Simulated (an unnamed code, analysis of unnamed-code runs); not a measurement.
# A hop of F in CsCaF3 (Pm-3m), charge 0

Aim: the barrier of one jump in CsCaF3 (Pm-3m) at charge 0: V_F hop (4.5 Å). The model is a cell of 60 host atoms with 1 F taken out; F is the atom that moves.

Program: the unnamed code. Level of theory: plane-wave PAW DFT, PBEsol; nudged elastic band between two relaxed defect structures. Results are calculated unless marked as measured.

### 1. The structure

The cell holds 59 atoms: 12 Cs, 12 Ca and 35 F. Its edges and angles: a = 10.048 Å, b = 12.710 Å, c = 8.987 Å, α = 90.0°, β = 90.0°, γ = 108.4°. It derives from CsCaF3 (space group Pm-3m). Nearest the centre at fractional (0.667, 0.667, 0.250): F38 at 2.25 Å, Cs33 at 2.25 Å, Cs47 at 2.25 Å, F41 at 2.25 Å, F39 at 2.25 Å, Ca6 at 3.18 Å, Ca35 at 3.18 Å, Ca36 at 3.18 Å.

The cell's shortest repeat is 9.0 Å.

### 2. Relaxation of the start point, charge 0

The ends come first: from an unrelaxed start the top is counted from too high an energy, and the barrier comes out too low. Small random displacements break the symmetry of the ideal sites, so that the defect can distort if it gains by it. The cell holds an odd number of electrons, so the run is spin-polarised with the moment held at 1 μB.

q0_M1.start/input.yaml reads:

```yaml
crystal:
  lattice:
    - [8.98746481, 4.4937324, 0.0]
    - [-8.98746481, 8.98746481, 0.0]
    - [0.0, 0.0, 8.98746481]
  atoms:
    - { symbol: Cs, position: [0.0, 0.0, 0.0] }
    - { symbol: Cs, position: [0.33333333, 0.33333333, 0.0] }
    - { symbol: Cs, position: [0.66666667, 0.16666667, 0.0] }
    - { symbol: Ca, position: [0.0, 0.25, 0.25] }
    - { symbol: Ca, position: [0.33333333, 0.08333333, 0.25] }
    - { symbol: Ca, position: [0.66666667, 0.41666667, 0.25] }
    - { symbol: F, position: [0.16666667, 0.16666667, 0.25] }
    - { symbol: F, position: [0.5, 0.0, 0.25] }
    - { symbol: F, position: [0.83333333, 0.33333333, 0.25] }
    - { symbol: F, position: [0.16666667, 0.41666667, 0.25] }
    - { symbol: F, position: [0.5, 0.25, 0.25] }
    - { symbol: F, position: [0.83333333, 0.08333333, 0.25] }
    - { symbol: F, position: [0.0, 0.25, 0.0] }
    - { symbol: F, position: [0.33333333, 0.08333333, 0.0] }
    - { symbol: F, position: [0.66666667, 0.41666667, 0.0] }
    - { symbol: Cs, position: [0.0, 0.0, 0.5] }
    - { symbol: Cs, position: [0.33333333, 0.33333333, 0.5] }
    - { symbol: Cs, position: [0.66666667, 0.16666667, 0.5] }
    - { symbol: Ca, position: [0.0, 0.25, 0.75] }
    - { symbol: Ca, position: [0.33333333, 0.08333333, 0.75] }
    - { symbol: Ca, position: [0.66666667, 0.41666667, 0.75] }
    - { symbol: F, position: [0.16666667, 0.16666667, 0.75] }
    - { symbol: F, position: [0.5, 0.0, 0.75] }
    - { symbol: F, position: [0.83333333, 0.33333333, 0.75] }
    - { symbol: F, position: [0.16666667, 0.41666667, 0.75] }
    - { symbol: F, position: [0.5, 0.25, 0.75] }
    - { symbol: F, position: [0.83333333, 0.08333333, 0.75] }
    - { symbol: F, position: [0.0, 0.25, 0.5] }
    - { symbol: F, position: [0.33333333, 0.08333333, 0.5] }
    - { symbol: F, position: [0.66666667, 0.41666667, 0.5] }
    - { symbol: Cs, position: [0.0, 0.5, 0.0] }
    - { symbol: Cs, position: [0.33333333, 0.83333333, 0.0] }
    - { symbol: Cs, position: [0.66666667, 0.66666667, 0.0] }
    - { symbol: Ca, position: [0.0, 0.75, 0.25] }
    - { symbol: Ca, position: [0.33333333, 0.58333333, 0.25] }
    - { symbol: Ca, position: [0.66666667, 0.91666667, 0.25] }
    - { symbol: F, position: [0.16666667, 0.66666667, 0.25] }
    - { symbol: F, position: [0.5, 0.5, 0.25] }
    - { symbol: F, position: [0.83333333, 0.83333333, 0.25] }
    - { symbol: F, position: [0.16666667, 0.91666667, 0.25] }
    - { symbol: F, position: [0.5, 0.75, 0.25] }
    - { symbol: F, position: [0.0, 0.75, 0.0] }
    - { symbol: F, position: [0.33333333, 0.58333333, 0.0] }
    - { symbol: F, position: [0.66666667, 0.91666667, 0.0] }
    - { symbol: Cs, position: [0.0, 0.5, 0.5] }
    - { symbol: Cs, position: [0.33333333, 0.83333333, 0.5] }
    - { symbol: Cs, position: [0.66666667, 0.66666667, 0.5] }
    - { symbol: Ca, position: [0.0, 0.75, 0.75] }
    - { symbol: Ca, position: [0.33333333, 0.58333333, 0.75] }
    - { symbol: Ca, position: [0.66666667, 0.91666667, 0.75] }
    - { symbol: F, position: [0.16666667, 0.66666667, 0.75] }
    - { symbol: F, position: [0.5, 0.5, 0.75] }
    - { symbol: F, position: [0.83333333, 0.83333333, 0.75] }
    - { symbol: F, position: [0.16666667, 0.91666667, 0.75] }
    - { symbol: F, position: [0.5, 0.75, 0.75] }
    - { symbol: F, position: [0.83333333, 0.58333333, 0.75] }
    - { symbol: F, position: [0.0, 0.75, 0.5] }
    - { symbol: F, position: [0.33333333, 0.58333333, 0.5] }
    - { symbol: F, position: [0.66666667, 0.91666667, 0.5] }
basis:
  ecutwfc: 420
  xc_grid: 2
hamiltonian:
  xc: pbesol
kpoints:
  mp_grid: { grid: [1, 1, 1], shift: [0.25, 0.25, 0.25] }
magnetization:
  spin_polarized: true
  initial_magnetization: 1
  spin_locking: { lock_magnetization: hard }
scf:
  occupations: { method: fixed }
  max_iter: 150
output:
  forces: true
relax:
  f_tol: 0.02
  max_steps: 70
  random_displacement: { amplitude: 0.03, seed: 8868 }
```

On the command line:

```bash
> dft run input.yaml --threads 32 --pin off --max-ram 84787MiB --backend cuda --events-out ev --progress --plain --runs-dir out --max-vram 78GiB
```

Numbers of over 12 decimals in the logs are rounded to 6 here.

The log of the run:

```text
[... repeated set-up lines and file paths are left out, and long positions are rounded to six places ...]
The last accepted step is kept in <dir> (removed where the run ends without a failure and the disk answers)
Engine: dft, aarch64-unknown-linux-gnu
Pseudopotentials: kind: paw
Pseudopotential: Cs, paw, valence charge 9, recommended cutoff 420 eV (normal), Cs.paw
Pseudopotential: Ca, paw, valence charge 10, recommended cutoff 420 eV (normal), Ca.paw
Pseudopotential: F, paw, valence charge 7, recommended cutoff 420 eV (normal), F.paw
Functional definition: PBEsol
  exchange = pbesol_x
  correlation = pbesol_c
[...]
Crystal: 59 atoms, lattice volume = 1088.937 Å³
Basis set: ecut = 420 eV, 21293 PW (Γ), exchange–correlation on 144×180×128 points (8 copies of the dense FFT grid, shifted against one another)
Bands: 296, of which v1, the nominal top of the filled ones, is band 237 counted from 1 (236 counted from 0)
Symmetry: 1 space group operations
k-points: 1
Non-local potential: Cs, projectors of the file, l = 0: 3, l = 1: 2, l = 2: 2, l = 3: 2
Non-local potential: Ca, projectors of the file, l = 0: 3, l = 1: 2, l = 2: 2
Non-local potential: F, projectors of the file, l = 0: 2, l = 1: 2, l = 2: 1
PAW form: soft (Blöchl's): semilocal exchange-correlation on the pseudo side does not see the compensation charge
PAW frozen core: Cs, regenerated for the run's functional, and the local potential with it (the file was generated under x = pbe(κ = 0.804, μ = 0.219515), c = pbe(β = 0.066725))
PAW frozen core: Ca, regenerated for the run's functional, and the local potential with it (the file was generated under x = pbe(κ = 0.804, μ = 0.219515), c = pbe(β = 0.066725))
PAW frozen core: F, regenerated for the run's functional, and the local potential with it (the file was generated under x = pbe(κ = 0.804, μ = 0.219515), c = pbe(β = 0.066725))
PAW one-centre angular grid: Cs, 194 points (default); XC on 64 Gauss nodes
PAW one-centre angular grid: Ca, 110 points (default); XC on 64 Gauss nodes
PAW one-centre angular grid: F, 110 points (default); XC on 64 Gauss nodes
Initial density: superposition of atomic densities (chi_scale 0.1, normalization cell, long waves kept (reshape's long-wave potential 0.34 eV rms))
Starting moments: Σ|m| = 1 μB on 59 of 59 sites
Initial wavefunctions: pseudopotential atomic-orbital guess
[...]
Functional: x = pbesol(κ = 0.804, μ = 0.123457), c = pbesol(β = 0.046)
SCF iter   1: F=—  HF=-116759.992209 eV  |F-HF|=—  |Δ(HF+E_count)|=         —  Δρ=9.70e-2 (↑9.70e-2 ↓9.65e-2)  dr2=3.79e2  dr2_m=5.85e-2  M=1.000 μB ∫|m|=1.079 μB  β_m=0.30  ethr=3.10e-3  ⟨swp⟩=8.0  Hψ=2610  notcnv=0  defer=114
preconditioner: auto → Resta (q_TF=auto, 2.374 Å⁻¹)  ε∞=4.1  [insulator: Δε(μ)=0.466 eV  Ē_g=11.975 eV  n_scr=240 (ndim 8)  ℏωp=21.1 eV  f_vac=0.000  ε∞_Penn≈4.1]
spin=Collinear: Resta preconditioning applied to the charge; magnetization (m = ρ↑ − ρ↓) channel mixes plain (no charge-response kernel on spin).
SCF iter   2: F=—  HF=-116682.078509 eV  |F-HF|=—  |Δ(HF+E_count)|=    7.79e1  Δρ=1.87e-2 (↑1.87e-2 ↓1.83e-2)  dr2=2.51e1  dr2_m=4.33e-2  M=1.000 μB ∫|m|=1.074 μB  β_m=0.33  ethr=3.10e-3  ⟨swp⟩=6.0  Hψ=1355  notcnv=0  defer=114
[...]
SCF iter  10: F=-116674.265453 eV  HF=-116674.265453 eV  |F-HF|=3.37e-7  |Δ(HF+E_count)|=   6.67e-6  Δρ=5.17e-6 (↑5.17e-6 ↓4.83e-6)  dr2=1.43e-6  dr2_m=1.55e-9  M=1.000 μB ∫|m|=1.014 μB  ethr=2.11e-9  ⟨swp⟩=3.5  Hψ=1430  notcnv=0
SCF 1 converged in 10 iterations: F = -116674.265453 eV  dr2 = 1.43e-6
  greatest PAW one-centre occupation: 0.996 electrons in one spin orbital (limit 2), on the Ca atom at site 5 (counted from 0), in its partial waves of l = 0
relax step   1: F+E_penalty+E_count = -116674.26545311 eV  Δ(F+E_penalty+E_count) = +0.000e0 eV  max|allowed force component| = 3.686e-1 eV/Å  Δτ_max = 0.0000 Å  (10 SCF iters, dr2 threshold 1.00e-5 eV, accepted)
[... the SCF cycles and remarks between the steps are left out from here to the last step ...]
relax step   2: F+E_penalty+E_count = -116674.31504094 eV  Δ(F+E_penalty+E_count) = -4.959e-2 eV  max|allowed force component| = 2.187e-1 eV/Å  Δτ_max = 0.1678 Å  (7 SCF iters, dr2 threshold 8.49e-6 eV, accepted)
relax step   3: F+E_penalty+E_count = -116674.40676549 eV  Δ(F+E_penalty+E_count) = -9.172e-2 eV  max|allowed force component| = 4.328e-2 eV/Å  Δτ_max = 0.1038 Å  (7 SCF iters, dr2 threshold 2.99e-6 eV, accepted)
[...]
SCF 4 converged in 6 iterations: F = -116674.407731 eV  dr2 = 6.17e-8
relax step   4: F+E_penalty+E_count = -116674.40773089 eV  Δ(F+E_penalty+E_count) = -9.654e-4 eV  max|allowed force component| = 3.995e-3 eV/Å  Δτ_max = 0.0075 Å  (6 SCF iters, accepted)
SCF converged after 6 iterations
[...]
- { symbol: Cs, position: [0.666234, 0.166259, -0.000376] }
    - { symbol: Ca, position: [-0.000693, 0.249871, 0.249698] }
    - { symbol: Ca, position: [0.332972, 0.083164, 0.249750] }
    - { symbol: Ca, position: [0.664416, 0.414709, 0.249718] }
    - { symbol: F, position: [0.166335, 0.166697, 0.249765] }
    - { symbol: F, position: [0.499665, -0.000317, 0.249836] }
    - { symbol: F, position: [0.831084, 0.331868, 0.249680] }
    - { symbol: F, position: [0.165817, 0.416633, 0.249713] }
    - { symbol: F, position: [0.499225, 0.249198, 0.249690] }
    - { symbol: F, position: [0.833009, 0.083120, 0.249722] }
    - { symbol: F, position: [-0.000431, 0.249533, -0.000352] }
    - { symbol: F, position: [0.332956, 0.083149, -0.000245] }
    - { symbol: F, position: [0.664807, 0.415013, 0.000105] }
    - { symbol: Cs, position: [-0.000359, 3.0489557802625405e-5, 0.499861] }
    - { symbol: Cs, position: [0.332827, 0.332870, 0.499882] }
    - { symbol: Cs, position: [0.666239, 0.166263, 0.499836] }
    - { symbol: Ca, position: [-0.000258, 0.249360, 0.749708] }
    - { symbol: Ca, position: [0.332944, 0.083172, 0.749733] }
    - { symbol: Ca, position: [0.666334, 0.416442, 0.749751] }
    - { symbol: F, position: [0.165850, 0.165837, 0.749705] }
    - { symbol: F, position: [0.500069, 0.000539, 0.749678] }
    - { symbol: F, position: [0.833172, 0.333000, 0.749776] }
    - { symbol: F, position: [0.168422, 0.415303, 0.749624] }
    - { symbol: F, position: [0.499301, 0.249958, 0.749756] }
    - { symbol: F, position: [0.832958, 0.083149, 0.749732] }
    - { symbol: F, position: [-0.000584, 0.249529, 0.499761] }
    - { symbol: F, position: [0.332975, 0.083205, 0.499729] }
    - { symbol: F, position: [0.664862, 0.414964, 0.499351] }
    - { symbol: Cs, position: [0.002177, 0.498540, -0.003849] }
    - { symbol: Cs, position: [0.333051, 0.833440, -0.000422] }
    - { symbol: Cs, position: [0.663826, 0.667958, -0.003837] }
    - { symbol: Ca, position: [0.001488, 0.751605, 0.249739] }
    - { symbol: Ca, position: [0.332936, 0.583150, 0.249707] }
    - { symbol: Ca, position: [0.666596, 0.916426, 0.249748] }
    - { symbol: F, position: [0.167642, 0.668214, 0.249774] }
    - { symbol: F, position: [0.498255, 0.498120, 0.249743] }
    - { symbol: F, position: [0.834780, 0.834399, 0.249554] }
    - { symbol: F, position: [0.166694, 0.917132, 0.249794] }
    - { symbol: F, position: [0.500032, 0.749681, 0.249673] }
    - { symbol: F, position: [0.001109, 0.751268, 0.000116] }
    - { symbol: F, position: [0.332956, 0.583178, -0.000380] }
    - { symbol: F, position: [0.666340, 0.916860, -0.000304] }
    - { symbol: Cs, position: [0.002016, 0.498359, 0.503285] }
    - { symbol: Cs, position: [0.333072, 0.833496, 0.499864] }
    - { symbol: Cs, position: [0.663695, 0.667791, 0.503281] }
    - { symbol: Ca, position: [-0.000465, 0.749886, 0.749717] }
    - { symbol: Ca, position: [0.332939, 0.583177, 0.749697] }
    - { symbol: Ca, position: [0.666124, 0.916973, 0.749745] }
    - { symbol: F, position: [0.165706, 0.665917, 0.749604] }
    - { symbol: F, position: [0.500223, 0.500485, 0.749736] }
    - { symbol: F, position: [0.832653, 0.833288, 0.749882] }
    - { symbol: F, position: [0.166543, 0.916391, 0.749740] }
    - { symbol: F, position: [0.497426, 0.751058, 0.749777] }
    - { symbol: F, position: [0.832962, 0.583152, 0.749695] }
    - { symbol: F, position: [0.000986, 0.751423, 0.499366] }
    - { symbol: F, position: [0.332931, 0.583152, 0.499781] }
    - { symbol: F, position: [0.666450, 0.916737, 0.499798] }
```

Run time: 3.6 s. Hardware: 1 × NVIDIA GB200 with 32 threads of Arm Neoverse V2, shared host; peak memory 1.5 GiB.

Step by step:

```
step  energy less that of the first step (eV)  largest force component (eV/Å)
   1                                   0.0000                          0.3686
   2                                  -0.0496                          0.2187
   3                                  -0.1413                          0.0433
   4                                  -0.1423                          0.0040
```

The atoms that moved most (Å, from the sites as typed, ahead of the random displacement, the mean shift of all atoms taken out):

| atom | dx | dy | dz | length |
| --- | --- | --- | --- | --- |
| Cs33 | -0.035 | 0.002 | -0.032 | 0.048 |
| Cs45 | 0.035 | -0.002 | 0.032 | 0.047 |
| Cs47 | -0.035 | 0.000 | 0.032 | 0.047 |
| Cs31 | 0.035 | 0.000 | -0.032 | 0.047 |
| F55 | -0.031 | 0.001 | 0.000 | 0.031 |
| F25 | 0.030 | -0.001 | -0.001 | 0.030 |
| Ca6 | -0.001 | -0.024 | 0.000 | 0.024 |
| Ca34 | 0.001 | 0.024 | 0.000 | 0.024 |

Neighbours of F41 at the end:

```
atom  distance (Å)
Ca36         2.247
Ca35         2.248
 F37         3.169
Cs33         3.172
Cs47         3.173
 F43         3.178
 F58         3.179
  F8         3.179
 F44         3.180
 F59         3.180
Cs32         3.183
Cs46         3.184
 F39         3.191
 F38         3.192
```

This step gave:

* free energy: -116674.4077 eV
* total moment: 1 μB
* integral of the absolute spin density: 1.014 μB
* spin contamination: 6.47e-4
* r.m.s. move of the farther half of the atoms: 0.006860 Å
* largest move from the ideal geometry of this structure, a common shift of the far atoms taken out: 0.05025 Å

The relaxation gained 0.142 eV and ended with a largest force component of 0.0040 eV/Å.

### 3. Relaxation of the end point, charge 0

The end point is relaxed in the same cell and settings, so that the two energies compare. Atoms more than 3.2 Å from the middle of the hop start where the first relaxation left them, the nearer ones on or close to their ideal places, with small random displacements.

q0_M1.end/input.yaml reads:

```yaml
crystal:
  lattice:
    - [8.98746481, 4.4937324, 0.0]
    - [-8.98746481, 8.98746481, 0.0]
    - [0.0, 0.0, 8.98746481]
  atoms:
    - { symbol: Cs, position: [8.4e-07, 0.00025662, -9.503e-05] }
    - { symbol: Cs, position: [0.33314356, 0.33304072, -0.00016218] }
[... 3 atom lines left out ...]
    - { symbol: Ca, position: [0.66666667, 0.41666667, 0.25] }
[... 26 atom lines left out ...]
    - { symbol: Cs, position: [0.66666667, 0.66666667, 0.0] }
    - { symbol: Ca, position: [0.0, 0.75, 0.25] }
    - { symbol: Ca, position: [0.33333333, 0.58333333, 0.25] }
    - { symbol: Ca, position: [0.66666667, 0.91666667, 0.25] }
[... 1 atom line left out ...]
    - { symbol: F, position: [0.5, 0.5, 0.25] }
    - { symbol: F, position: [0.83333333, 0.83333333, 0.25] }
[... 1 atom line left out ...]
    - { symbol: F, position: [0.833333, 0.583333, 0.25] }
[... 1 atom line left out ...]
    - { symbol: F, position: [0.3332907, 0.5834062, -0.00011302] }
[... 3 atom lines left out ...]
    - { symbol: Cs, position: [0.66666667, 0.66666667, 0.5] }
[... 10 atom lines left out ...]
    - { symbol: F, position: [0.33326534, 0.58337942, 0.50004765] }
    - { symbol: F, position: [0.6667848, 0.9169644, 0.50006519] }
basis:
  ecutwfc: 420
  xc_grid: 2
hamiltonian:
  xc: pbesol
kpoints:
  mp_grid: { grid: [1, 1, 1], shift: [0.25, 0.25, 0.25] }
magnetization:
  spin_polarized: true
  initial_magnetization: 1
  spin_locking: { lock_magnetization: hard }
scf:
  occupations: { method: fixed }
  max_iter: 150
output:
  forces: true
relax:
  f_tol: 0.02
  max_steps: 70
  random_displacement: { amplitude: 0.01, seed: 8868 }
```

The log of the run:

```text
[...]
Crystal: 59 atoms, lattice volume = 1088.937 Å³
Basis set: ecut = 420 eV, 21293 PW (Γ), exchange–correlation on 144×180×128 points (8 copies of the dense FFT grid, shifted against one another)
Bands: 296, of which v1, the nominal top of the filled ones, is band 237 counted from 1 (236 counted from 0)
Symmetry: 1 space group operations
k-points: 1
[...]
Starting moments: Σ|m| = 1 μB on 59 of 59 sites
[...]
SCF iter   1: F=—  HF=-116759.981247 eV  |F-HF|=—  |Δ(HF+E_count)|=         —  Δρ=9.69e-2 (↑9.69e-2 ↓9.64e-2)  dr2=3.77e2  dr2_m=5.82e-2  M=1.000 μB ∫|m|=1.080 μB  β_m=0.30  ethr=3.10e-3  ⟨swp⟩=9.0  Hψ=2618  notcnv=0  defer=114
[...]
SCF iter   2: F=—  HF=-116682.193559 eV  |F-HF|=—  |Δ(HF+E_count)|=    7.78e1  Δρ=1.87e-2 (↑1.87e-2 ↓1.83e-2)  dr2=2.51e1  dr2_m=4.24e-2  M=1.000 μB ∫|m|=1.070 μB  β_m=0.33  ethr=3.10e-3  ⟨swp⟩=6.0  Hψ=1362  notcnv=0  defer=114
[...]
- { symbol: Ca, position: [0.332994, 0.083694, 0.749895] }
    - { symbol: Ca, position: [0.666642, 0.416184, 0.750000] }
[...]
- { symbol: Cs, position: [-1.913023353722343e-5, 0.499618, -0.000273] }
    - { symbol: Cs, position: [0.330981, 0.834771, -0.003693] }
    - { symbol: Cs, position: [0.669213, 0.665409, -0.003406] }
    - { symbol: Ca, position: [1.9640007874188736e-5, 0.749933, 0.249871] }
    - { symbol: Ca, position: [0.331707, 0.581880, 0.249943] }
    - { symbol: Ca, position: [0.668017, 0.918023, 0.249935] }
[...]
- { symbol: Cs, position: [6.753783620694342e-7, 0.499750, 0.500295] }
    - { symbol: Cs, position: [0.330764, 0.834691, 0.503449] }
    - { symbol: Cs, position: [0.669104, 0.665209, 0.503211] }
    - { symbol: Ca, position: [-0.000100, 0.749956, 0.749899] }
    - { symbol: Ca, position: [0.333431, 0.583331, 0.749938] }
    - { symbol: Ca, position: [0.666332, 0.916459, 0.749848] }
[...]
- { symbol: F, position: [0.835130, 0.582194, 0.749837] }
    - { symbol: F, position: [1.548675294438251e-5, 0.750151, 0.499977] }
    - { symbol: F, position: [0.332093, 0.582267, 0.499521] }
    - { symbol: F, position: [0.667627, 0.917608, 0.499525] }
[key lines of the parts left out:]
SCF converged after 9 iterations
```

The job ended after 3 s (1 × NVIDIA GB200 with 32 threads; peak memory 1.6 GiB; 11 s of CPU time).

Relaxation path:

| step | energy less that of the first step (eV) | largest force component (eV/Å) |
| --- | --- | --- |
| 1 | 0.0000 | 0.1453 |
| 2 | 0.0017 | 0.1527 |
| 3 | -0.0335 | 0.0157 |

Relaxation step 2 was tried and not accepted.

The atoms that moved most (Å, from the sites as typed, ahead of the random displacement):

```csv
atom,dx,dy,dz,length
Cs47,0.036,-0.001,0.030,0.046
Cs33,0.035,0.001,-0.030,0.046
Cs46,-0.032,-0.002,0.031,0.044
Cs32,-0.031,0.000,-0.031,0.044
Cs31,-0.030,-0.003,0.031,0.043
Cs45,-0.031,0.001,-0.028,0.042
F37,0.007,-0.035,0.001,0.036
F54,-0.029,0.001,0.002,0.029
```

Neighbours of F41 at the end:

```csv
atom,distance (Å)
Ca34,2.248
Ca6,2.248
F37,3.166
F9,3.174
Cs47,3.177
Cs45,3.178
Cs31,3.178
Cs33,3.178
F57,3.180
F42,3.180
F15,3.181
F30,3.181
F39,3.193
F38,3.193
```

Read from the output:

- free energy: -116674.4073 eV
- total moment: 1 μB
- integral of the absolute spin density: 1.014 μB
- spin contamination: 6.50e-4
- r.m.s. move of the farther half of the atoms: 0.006450 Å
- largest move from the ideal geometry of this structure, a common shift of the far atoms taken out: 0.04993 Å

The relaxation gained 0.033 eV and ended with a largest force component of 0.016 eV/Å. The end lies within 1 meV of the start.

[end of part 1 of 3]

[Logs are printed without paths, hosts, clocks, repeated set-up lines and the standing remarks that a program may print on its own settings, such as how far it seeks lower states.]

[Hosts, paths, dates, database ids (printed as entryN), source tags and the programs' standing remarks are cut or masked in the printed files.]
